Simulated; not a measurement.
**Charge state 0 of V_O in SiO2 (P3_121)**

One charge state (0) of a vacancy in SiO2 (P3_121), run in a cell of 72 host atoms with 1 O taken out.

Main program and level: unnamed code; plane-wave PAW DFT, r2SCAN; relaxation and single points of a defect supercell.

### 1. The structure

The cell holds 71 atoms: 24 Si and 47 O. Cell: a = 9.842 Å, b = 9.842 Å, c = 10.833 Å, α = 90.0°, β = 90.0°, γ = 120.0°. It derives from SiO2 (space group P3_121). Nearest the centre at fractional (0.293, 0.428, 0.559): Si10 at 1.61 Å, Si29 at 1.62 Å, O15 at 2.62 Å, O33 at 2.62 Å, O9 at 2.62 Å, O34 at 2.64 Å, O4 at 2.65 Å, O14 at 2.65 Å.

Screening for the image-charge correction: ε∞ = (2.49, 2.49, 2.52), ε0 = (4.64, 4.64, 4.86), computed on the host (DFPT, PBEsol, on the r2SCAN cell), and a cell off the functional's own equilibrium shifts the ionic part.

The cell's shortest repeat is 9.8 Å.

### 2. Relaxing the atoms, r2SCAN

Each atom starts 0.05 Å or so off its site in a random direction. Forces are taken at one point at (¼, ¼, ¼).

The input, q0.relax/input.yaml:

```yaml
crystal:
  lattice:
    - [9.84220413, 0.0, 0.0]
    - [-4.92110207, 8.52359881, 0.0]
    - [0.0, 0.0, 10.83306953]
  atoms:
    - { symbol: Si, position: [0.26551436, 0.26551436, 0.0] }
    - { symbol: Si, position: [0.0, 0.23448564, 0.33333333] }
    - { symbol: Si, position: [0.23448564, 0.0, 0.16666667] }
    - { symbol: O, position: [0.13451903, 0.2066065, 0.39229212] }
    - { symbol: O, position: [0.2933935, 0.42791253, 0.05895878] }
    - { symbol: O, position: [0.07208747, 0.36548097, 0.22562545] }
    - { symbol: O, position: [0.2066065, 0.13451903, 0.10770788] }
    - { symbol: O, position: [0.36548097, 0.07208747, 0.27437455] }
    - { symbol: O, position: [0.42791253, 0.2933935, 0.44104122] }
    - { symbol: Si, position: [0.26551436, 0.26551436, 0.5] }
    - { symbol: Si, position: [0.0, 0.23448564, 0.83333333] }
    - { symbol: Si, position: [0.23448564, 0.0, 0.66666667] }
    - { symbol: O, position: [0.13451903, 0.2066065, 0.89229212] }
    - { symbol: O, position: [0.07208747, 0.36548097, 0.72562545] }
    - { symbol: O, position: [0.2066065, 0.13451903, 0.60770788] }
    - { symbol: O, position: [0.36548097, 0.07208747, 0.77437455] }
    - { symbol: O, position: [0.42791253, 0.2933935, 0.94104122] }
    - { symbol: Si, position: [0.26551436, 0.76551436, 0.0] }
    - { symbol: Si, position: [0.0, 0.73448564, 0.33333333] }
    - { symbol: Si, position: [0.23448564, 0.5, 0.16666667] }
    - { symbol: O, position: [0.13451903, 0.7066065, 0.39229212] }
    - { symbol: O, position: [0.2933935, 0.92791253, 0.05895878] }
    - { symbol: O, position: [0.07208747, 0.86548097, 0.22562545] }
    - { symbol: O, position: [0.2066065, 0.63451903, 0.10770788] }
    - { symbol: O, position: [0.36548097, 0.57208747, 0.27437455] }
    - { symbol: O, position: [0.42791253, 0.7933935, 0.44104122] }
    - { symbol: Si, position: [0.26551436, 0.76551436, 0.5] }
    - { symbol: Si, position: [0.0, 0.73448564, 0.83333333] }
    - { symbol: Si, position: [0.23448564, 0.5, 0.66666667] }
    - { symbol: O, position: [0.13451903, 0.7066065, 0.89229212] }
    - { symbol: O, position: [0.2933935, 0.92791253, 0.55895878] }
    - { symbol: O, position: [0.07208747, 0.86548097, 0.72562545] }
    - { symbol: O, position: [0.2066065, 0.63451903, 0.60770788] }
    - { symbol: O, position: [0.36548097, 0.57208747, 0.77437455] }
    - { symbol: O, position: [0.42791253, 0.7933935, 0.94104122] }
    - { symbol: Si, position: [0.76551436, 0.26551436, 0.0] }
    - { symbol: Si, position: [0.5, 0.23448564, 0.33333333] }
    - { symbol: Si, position: [0.73448564, 0.0, 0.16666667] }
    - { symbol: O, position: [0.63451903, 0.2066065, 0.39229212] }
    - { symbol: O, position: [0.7933935, 0.42791253, 0.05895878] }
    - { symbol: O, position: [0.57208747, 0.36548097, 0.22562545] }
    - { symbol: O, position: [0.7066065, 0.13451903, 0.10770788] }
    - { symbol: O, position: [0.86548097, 0.07208747, 0.27437455] }
    - { symbol: O, position: [0.92791253, 0.2933935, 0.44104122] }
    - { symbol: Si, position: [0.76551436, 0.26551436, 0.5] }
    - { symbol: Si, position: [0.5, 0.23448564, 0.83333333] }
    - { symbol: Si, position: [0.73448564, 0.0, 0.66666667] }
    - { symbol: O, position: [0.63451903, 0.2066065, 0.89229212] }
    - { symbol: O, position: [0.7933935, 0.42791253, 0.55895878] }
    - { symbol: O, position: [0.57208747, 0.36548097, 0.72562545] }
    - { symbol: O, position: [0.7066065, 0.13451903, 0.60770788] }
    - { symbol: O, position: [0.86548097, 0.07208747, 0.77437455] }
    - { symbol: O, position: [0.92791253, 0.2933935, 0.94104122] }
    - { symbol: Si, position: [0.76551436, 0.76551436, 0.0] }
    - { symbol: Si, position: [0.5, 0.73448564, 0.33333333] }
    - { symbol: Si, position: [0.73448564, 0.5, 0.16666667] }
    - { symbol: O, position: [0.63451903, 0.7066065, 0.39229212] }
    - { symbol: O, position: [0.7933935, 0.92791253, 0.05895878] }
    - { symbol: O, position: [0.57208747, 0.86548097, 0.22562545] }
    - { symbol: O, position: [0.7066065, 0.63451903, 0.10770788] }
    - { symbol: O, position: [0.86548097, 0.57208747, 0.27437455] }
    - { symbol: O, position: [0.92791253, 0.7933935, 0.44104122] }
    - { symbol: Si, position: [0.76551436, 0.76551436, 0.5] }
    - { symbol: Si, position: [0.5, 0.73448564, 0.83333333] }
    - { symbol: Si, position: [0.73448564, 0.5, 0.66666667] }
    - { symbol: O, position: [0.63451903, 0.7066065, 0.89229212] }
    - { symbol: O, position: [0.7933935, 0.92791253, 0.55895878] }
    - { symbol: O, position: [0.57208747, 0.86548097, 0.72562545] }
    - { symbol: O, position: [0.7066065, 0.63451903, 0.60770788] }
    - { symbol: O, position: [0.86548097, 0.57208747, 0.77437455] }
    - { symbol: O, position: [0.92791253, 0.7933935, 0.94104122] }
  host:
    repeats: [2, 2, 2]
    atoms:
      - { symbol: Si, position: [0.53102872, 0.53102872, 0.0] }
      - { symbol: Si, position: [0.0, 0.46897128, 0.66666667] }
      # ... 7 more atoms of the perfect host
basis:
  ecutwfc: 500
  xc_grid: 2
hamiltonian:
  xc: r2scan
  pseudopotentials: { kind: paw, paw: { folder: soft_1 } }
kpoints:
  mp_grid: { grid: [1, 1, 1], shift: [0.25, 0.25, 0.25] }
scf:
  occupations: { method: fixed }
  max_iter: 80
output:
  forces: true
  charged_corrections:
    epsilon: [2.49, 2.49, 2.52]
    static_epsilon: [4.64, 4.64, 4.86]
    defect_position: [0.293394, 0.427913, 0.558959]
relax:
  f_tol: 0.02
  max_steps: 80
  random_displacement: { amplitude: 0.05, seed: 6547 }
checkpoint:
  write: "../q0.relax.run"
  compress: false
  write_wavefunctions: true
  write_every: 100000
```

The run is started by

```console
dft run input.yaml --threads 8 --pin off --max-ram 22609MiB --backend cpu --events-out ev --progress --plain --runs-dir out
```

Numbers of over 12 decimals in the logs are rounded to 6 here.

The log of the run:

```text
[... repeated set-up lines and file paths are left out, and long positions are rounded to six places ...]
Engine: dft, aarch64-unknown-linux-gnu
Pseudopotentials: kind: paw
Pseudopotential: Si, paw, valence charge 4, recommended cutoff 500 eV (meta_gga), soft_1/Si.paw
Pseudopotential: O, paw, valence charge 6, recommended cutoff 500 eV (meta_gga), soft_1/O.paw
Functional definition: r2SCAN
  parameter k0 = 0.174
  parameter k1 = 0.065
  parameter a1 = 4.9479
  exchange = r2scan_x(k0 = k0, k1 = k1, a1 = a1)
  correlation = r2scan_c
Crystal: 71 atoms, lattice volume = 908.797 Å³
Basis set: ecut = 500 eV, 23025 PW (Γ), exchange–correlation on 144×144×160 points (8 copies of the dense FFT grid, shifted against one another)
Bands: 260, of which v1, the nominal top of the filled ones, is band 189 counted from 1 (188 counted from 0)
Symmetry: 1 space group operations
k-points: 1
Non-local potential: Si, projectors of the file, l = 0: 2, l = 1: 2, l = 2: 1
Non-local potential: O, projectors of the file, l = 0: 2, l = 1: 2, l = 2: 1
PAW form: soft (Blöchl's): semilocal exchange-correlation on the pseudo side does not see the compensation charge
PAW frozen core: Si, regenerated for the run's functional (the file was generated under x = pbe(κ = 0.804, μ = 0.219515), c = pbe(β = 0.066725))
PAW frozen core: O, regenerated for the run's functional (the file was generated under x = pbe(κ = 0.804, μ = 0.219515), c = pbe(β = 0.066725))
PAW one-centre angular grid: Si, 302 points (default); XC on 160 Gauss nodes
PAW one-centre angular grid: O, 302 points (default); XC on 160 Gauss nodes
Initial density: superposition of atomic densities (chi_scale 0.1, normalization cell, long waves kept (reshape's long-wave potential 0.19 eV rms))
Initial wavefunctions: pseudopotential atomic-orbital guess
Functional: x = r2scan, c = r2scan; τ floored in thin density (d = 2e-4 eV/Å³)
SCF iter   1: F=—  HF=-42175.336378 eV  |F-HF|=—  |Δ(HF+E_count)|=         —  Δρ=1.29e-1  dr2=1.39e2  dr2_τ=1.61e1  ethr=3.10e-3  ⟨swp⟩=5.0  Hψ=854  notcnv=0  defer=69
preconditioner: auto → Resta (q_TF=auto, 2.357 Å⁻¹)  ε∞=2.6  [insulator: Δε(μ)=4.437 eV  Ē_g=19.108 eV  n_scr=212 (ndim 8)  ℏωp=23.9 eV  f_vac=0.004  ε∞_Penn≈2.6]
SCF iter   2: F=—  HF=-42143.514553 eV  |F-HF|=—  |Δ(HF+E_count)|=    3.18e1  Δρ=4.38e-2  dr2=8.48e0  dr2_τ=2.88e0  ethr=3.10e-3  ⟨swp⟩=4.0  Hψ=611  notcnv=0  defer=69
SCF iter   3: F=—  HF=-42146.515650 eV  |F-HF|=—  |Δ(HF+E_count)|=    3.00e0  Δρ=2.17e-2  dr2=2.33e0  dr2_τ=1.68e-1  ethr=2.24e-3  ⟨swp⟩=2.0  Hψ=271  notcnv=0  defer=69
SCF iter   4: F=—  HF=-42147.001721 eV  |F-HF|=—  |Δ(HF+E_count)|=   4.86e-1  Δρ=2.46e-3  dr2=3.64e-2  dr2_τ=5.34e-3  ethr=6.18e-4  ⟨swp⟩=4.0  Hψ=388  notcnv=0  defer=69
SCF iter   5: F=—  HF=-42147.006717 eV  |F-HF|=—  |Δ(HF+E_count)|=   5.00e-3  Δρ=1.15e-3  dr2=8.35e-3  dr2_τ=1.16e-3  ethr=9.64e-6  ⟨swp⟩=3.0  Hψ=440  notcnv=0  defer=69
SCF iter   6: F=—  HF=-42147.008267 eV  |F-HF|=—  |Δ(HF+E_count)|=   1.55e-3  Δρ=1.94e-4  dr2=3.40e-4  dr2_τ=3.02e-5  ethr=2.21e-6  ⟨swp⟩=2.0  Hψ=345  notcnv=0  defer=69
SCF iter   7: F=—  HF=-42147.008579 eV  |F-HF|=—  |Δ(HF+E_count)|=   3.12e-4  Δρ=8.95e-5  dr2=5.28e-5  dr2_τ=5.76e-6  ethr=9.01e-8  ⟨swp⟩=2.0  Hψ=383  notcnv=0  defer=69
SCF iter   8: F=-42147.008580 eV  HF=-42147.008579 eV  |F-HF|=1.57e-6  |Δ(HF+E_count)|=   3.33e-7  Δρ=1.99e-5  dr2=2.54e-6  dr2_τ=3.52e-7  ethr=2.65e-9  ⟨swp⟩=5.0  Hψ=960  notcnv=0
SCF 1 converged in 8 iterations: F = -42147.008580 eV  dr2 = 2.54e-6
  greatest PAW one-centre occupation: 0.873 electrons in one spin orbital (limit 2), on the O atom at site 59 (counted from 0), in its partial waves of l = 0
relax step   1: F+E_penalty+E_count = -42147.00858015 eV  Δ(F+E_penalty+E_count) = +0.000e0 eV  max|allowed force component| = 3.220e0 eV/Å  Δτ_max = 0.0000 Å  (8 SCF iters, dr2 threshold 1.00e-5 eV, accepted)
[... the SCF cycles and remarks between the steps are left out from here to the last step ...]
relax step   2: F+E_penalty+E_count = -42149.29085943 eV  Δ(F+E_penalty+E_count) = -2.282e0 eV  max|allowed force component| = 2.027e0 eV/Å  Δτ_max = 0.1985 Å  (6 SCF iters, dr2 threshold 1.00e-4 eV, accepted)
relax step   3: F+E_penalty+E_count = -42150.44272239 eV  Δ(F+E_penalty+E_count) = -1.152e0 eV  max|allowed force component| = 8.663e-1 eV/Å  Δτ_max = 0.2000 Å  (6 SCF iters, dr2 threshold 1.00e-4 eV, accepted)
relax step   4: F+E_penalty+E_count = -42150.71861483 eV  Δ(F+E_penalty+E_count) = -2.759e-1 eV  max|allowed force component| = 4.952e-1 eV/Å  Δτ_max = 0.2000 Å  (6 SCF iters, dr2 threshold 1.00e-4 eV, accepted)
relax step   5: F+E_penalty+E_count = -42150.73208806 eV  Δ(F+E_penalty+E_count) = -1.347e-2 eV  max|allowed force component| = 1.825e-1 eV/Å  Δτ_max = 0.0318 Å  (4 SCF iters, dr2 threshold 4.48e-5 eV, accepted)
relax step   6: F+E_penalty+E_count = -42150.74051492 eV  Δ(F+E_penalty+E_count) = -8.427e-3 eV  max|allowed force component| = 2.437e-2 eV/Å  Δτ_max = 0.0421 Å  (7 SCF iters, dr2 threshold 4.52e-6 eV, accepted)
SCF iter   1: F=—  HF=-42150.738455 eV  |F-HF|=—  |Δ(HF+E_count)|=         —  Δρ=7.33e-4  dr2=3.23e-3  dr2_τ=4.30e-2  ethr=8.95e-6  ⟨swp⟩=6.0  Hψ=521  notcnv=0  defer=69
SCF iter   2: F=—  HF=-42150.740428 eV  |F-HF|=—  |Δ(HF+E_count)|=   1.97e-3  Δρ=4.43e-4  dr2=1.27e-3  dr2_τ=5.46e-5  ethr=8.53e-7  ⟨swp⟩=2.0  Hψ=446  notcnv=0  defer=69
SCF iter   3: F=—  HF=-42150.740237 eV  |F-HF|=—  |Δ(HF+E_count)|=   1.91e-4  Δρ=1.77e-4  dr2=1.83e-4  dr2_τ=2.79e-5  ethr=3.37e-7  ⟨swp⟩=2.0  Hψ=374  notcnv=0  defer=69
SCF iter   4: F=—  HF=-42150.740208 eV  |F-HF|=—  |Δ(HF+E_count)|=   2.86e-5  Δρ=8.04e-5  dr2=3.11e-5  dr2_τ=3.00e-6  ethr=4.84e-8  ⟨swp⟩=2.0  Hψ=283  notcnv=0  defer=64
SCF iter   5: F=—  HF=-42150.740952 eV  |F-HF|=—  |Δ(HF+E_count)|=   7.44e-4  Δρ=3.01e-5  dr2=6.87e-6  dr2_τ=9.62e-7  ethr=8.22e-9  ⟨swp⟩=2.0  Hψ=374  notcnv=0  defer=64
SCF iter   6: F=—  HF=-42150.740951 eV  |F-HF|=—  |Δ(HF+E_count)|=   1.34e-6  Δρ=1.02e-5  dr2=7.53e-7  dr2_τ=2.02e-8  ethr=1.82e-9  ⟨swp⟩=2.0  Hψ=284  notcnv=0  defer=64
SCF iter   7: F=-42150.740951 eV  HF=-42150.740951 eV  |F-HF|=2.01e-8  |Δ(HF+E_count)|=   2.84e-7  Δρ=2.16e-6  dr2=3.33e-8  dr2_τ=2.65e-9  ethr=2.65e-11  ⟨swp⟩=3.0  Hψ=980  notcnv=0
SCF 7 converged in 7 iterations: F = -42150.740951 eV  dr2 = 3.33e-8
relax step   7: F+E_penalty+E_count = -42150.74095084 eV  Δ(F+E_penalty+E_count) = -4.359e-4 eV  max|allowed force component| = 8.764e-3 eV/Å  Δτ_max = 0.0079 Å  (7 SCF iters, accepted)
NSCF: frozen V_eff on 1 k-points
the band table was solved once a step of the walk had ended and its energy, with any forces and stress, was formed, with the checks that follow a solve (1437 applications of the Hamiltonian). They found nothing against the state; [...]
iter 1 solved again at ethr=8.86e-12 eV; its pass at ethr=3.10e-3 eV (dr2=3.35e-8 eV) is discarded
SCF iter   1: F=—  HF=-42150.740951 eV  |F-HF|=—  |Δ(HF+E_count)|=         —  Δρ=2.16e-6  dr2=3.32e-8  dr2_τ=2.65e-9  ethr=8.86e-12  ⟨swp⟩=1.0  Hψ=721  notcnv=0
SCF iter   2: F=-42150.740951 eV  HF=-42150.740951 eV  |F-HF|=1.23e-9  |Δ(HF+E_count)|=   8.26e-9  Δρ=7.11e-7  dr2=5.08e-9  dr2_τ=4.24e-10  ethr=8.78e-12  ⟨swp⟩=4.0  Hψ=638  notcnv=0
SCF 8 converged in 2 iterations: F = -42150.740951 eV  dr2 = 5.08e-9
NSCF: frozen V_eff on 1 k-points
the band table was solved once a step of the walk had ended and its energy, with any forces and stress, was formed, with the checks that follow a solve (922 applications of the Hamiltonian). They found nothing against the state; [...]
SCF converged after 2 iterations
Free energy (F): -42150.740951 eV
Harris-Foulkes:  -42150.740951 eV  (|F-HF|=1.23e-9)
Internal energy: -42150.740951 eV  (E = F + TS)
E sigma→0 (E₀):  -42150.740951 eV
Fermi energy:    2.515405 eV
--- Per-component energies (eV) ---
  E_band       = -1929.216703
  E_kinetic    = 9223.295931
  E_local      = -23278.635225  (includes V_loc(G=0)·N_el)
  E_nonlocal   = 2938.811081
  E_hartree    = 8573.353899
  E_xc         = -4648.172406
  E_vxc        = -6117.229215  (∫ρ·V_xc dr)
  E_paw        = -20238.826025  (= ΣΔE_a)
  E_vpaw       = -2224.438226  (= ΣTr[D̂ρ^β])
  E_aug_tail   = 0.013247  (compensation charges beyond the density's cutoff)
  E_vtau       = 382.257888  (kinetic-family band-sum trace: ∫τ·v_τ [+ j·A + Jᵃ·Aᵃ] dr)
  E_ewald      = -14717.245826
  E_core_change = -3.335627  (= ΣΔE_core)
  E_smearing   = -0.000000  (= −TS)
  E_closure    = 0.000000  (closes the sum)
  Σ components = -42150.740951   (vs F -42150.740951, Δ=0.00e0)
--- Forces (eV/Å), atoms counted from 1 ---
  atom   1  Si    -0.00103232    -0.00057428    -0.00106997
  atom   2  Si     0.00087284    -0.00113581     0.00017250
  [... 1 atom left out ...]
  atom   4  O     -0.00236007    -0.00160630    -0.00006188
  [... 4 atoms left out ...]
  atom   9  O     -0.00037685    -0.00150913     0.00010666
  atom  10  Si    -0.00298230     0.00875739     0.00068202
  [... 3 atoms left out ...]
  atom  14  O     -0.00192659    -0.00158563     0.00063824
  atom  15  O     -0.00171139     0.00342002    -0.00408754
  [... 9 atoms left out ...]
  atom  25  O      0.00084259     0.00036033     0.00124713
  atom  26  O     -0.00127084     0.00151235    -0.00059438
  [... 2 atoms left out ...]
  atom  29  Si     0.00321347    -0.00827934     0.00333767
  [... 3 atoms left out ...]
  atom  33  O      0.00262336    -0.00330717     0.00236683
  atom  34  O     -0.00029394     0.00295411    -0.00099126
  [... 37 atoms left out ...]
  max |Σ_I F_I| component: 1.28e-3 eV/Å
--- Band table (eV) ---
  k-point 0: bands = ["-18.2365", "-18.0863", "-18.0767", "-18.0168", [... 252 left out ...] "14.7528", "14.7797", "14.8375", "14.9164"]
--- Relaxed structure (7 steps of the walk, 7 accepted, 0 SCFs on fresh bases) ---
  F+E_penalty+E_count = -42150.74095084 eV   max|allowed force component| = 8.764e-3 eV/Å
  atoms:
    - { symbol: Si, position: [0.262537, 0.261262, 0.000954] }
    - { symbol: Si, position: [-0.002186, 0.238992, 0.337664] }
    [... 1 atom left out ...]
    - { symbol: O, position: [0.130021, 0.222348, 0.411923] }
    [... 4 atoms left out ...]
    - { symbol: O, position: [0.424488, 0.318392, 0.443095] }
    - { symbol: Si, position: [0.265119, 0.280294, 0.517965] }
    [... 3 atoms left out ...]
    - { symbol: O, position: [0.078392, 0.357373, 0.719183] }
    - { symbol: O, position: [0.217446, 0.129494, 0.606285] }
    [... 9 atoms left out ...]
    - { symbol: O, position: [0.371076, 0.577119, 0.274396] }
    - { symbol: O, position: [0.435170, 0.808731, 0.430603] }
    [... 2 atoms left out ...]
    - { symbol: Si, position: [0.246097, 0.469684, 0.651307] }
    [... 3 atoms left out ...]
    - { symbol: O, position: [0.224112, 0.601595, 0.579100] }
    - { symbol: O, position: [0.376630, 0.558717, 0.760094] }
    [... 37 atoms left out ...]
```

It took 74 s on 8 threads of Arm Neoverse V2, shared host; peak memory 2.1 GiB; 9.1 min of CPU time.

Step by step:

| step | energy less that of the first step (eV) | largest force component (eV/Å) |
| --- | --- | --- |
| 1 | 0.0000 | 3.2195 |
| 2 | -2.2823 | 2.0271 |
| 3 | -3.4341 | 0.8663 |
| 4 | -3.7100 | 0.4952 |
| 5 | -3.7235 | 0.1825 |
| 6 | -3.7319 | 0.0244 |
| 7 | -3.7324 | 0.0088 |

The atoms that moved most (Å, from the sites as typed, ahead of the random displacement, the mean shift of all atoms taken out):

| atom | dx | dy | dz | length |
| --- | --- | --- | --- | --- |
| O33 | 0.332 | -0.280 | -0.318 | 0.538 |
| Si29 | 0.261 | -0.258 | -0.174 | 0.406 |
| O31 | 0.054 | -0.234 | 0.156 | 0.286 |
| O4 | -0.124 | 0.135 | 0.205 | 0.275 |
| O9 | -0.159 | 0.214 | 0.014 | 0.267 |
| O34 | 0.173 | -0.113 | -0.162 | 0.263 |
| Si10 | -0.079 | 0.127 | 0.187 | 0.239 |
| O39 | -0.198 | 0.025 | 0.117 | 0.232 |

The largest force component ends at 0.0088 eV/Å, within the tolerance of 0.02 eV/Å. The energy fell by 3.73 eV, counted from the randomly displaced start.

The atoms nearest to the centre after the run:

| atom | distance (Å) |
| --- | --- |
| Si29 | 1.256 |
| Si10 | 1.408 |
| O33 | 2.145 |
| O9 | 2.407 |
| O4 | 2.442 |
| O34 | 2.454 |
| O14 | 2.550 |
| O15 | 2.693 |

Among the atoms that came to bonding distance: Si10–Si29 2.44 Å (from 3.06).

[end of part 1 of 2]

[Logs are printed without paths, hosts, clocks, repeated set-up lines and the standing remarks that a program may print on its own settings, such as how far it seeks lower states.]

[Hosts, paths, dates, database ids (printed as entryN), source tags and the programs' standing remarks are cut or masked in the printed files.]

[A defect's name tells the site on which it was built; relaxed atoms can leave that site.]

[For some hosts the program warned that the k-mesh of the response run may be too coarse for force constants and the static dielectric constant; such warnings are not shown here.]
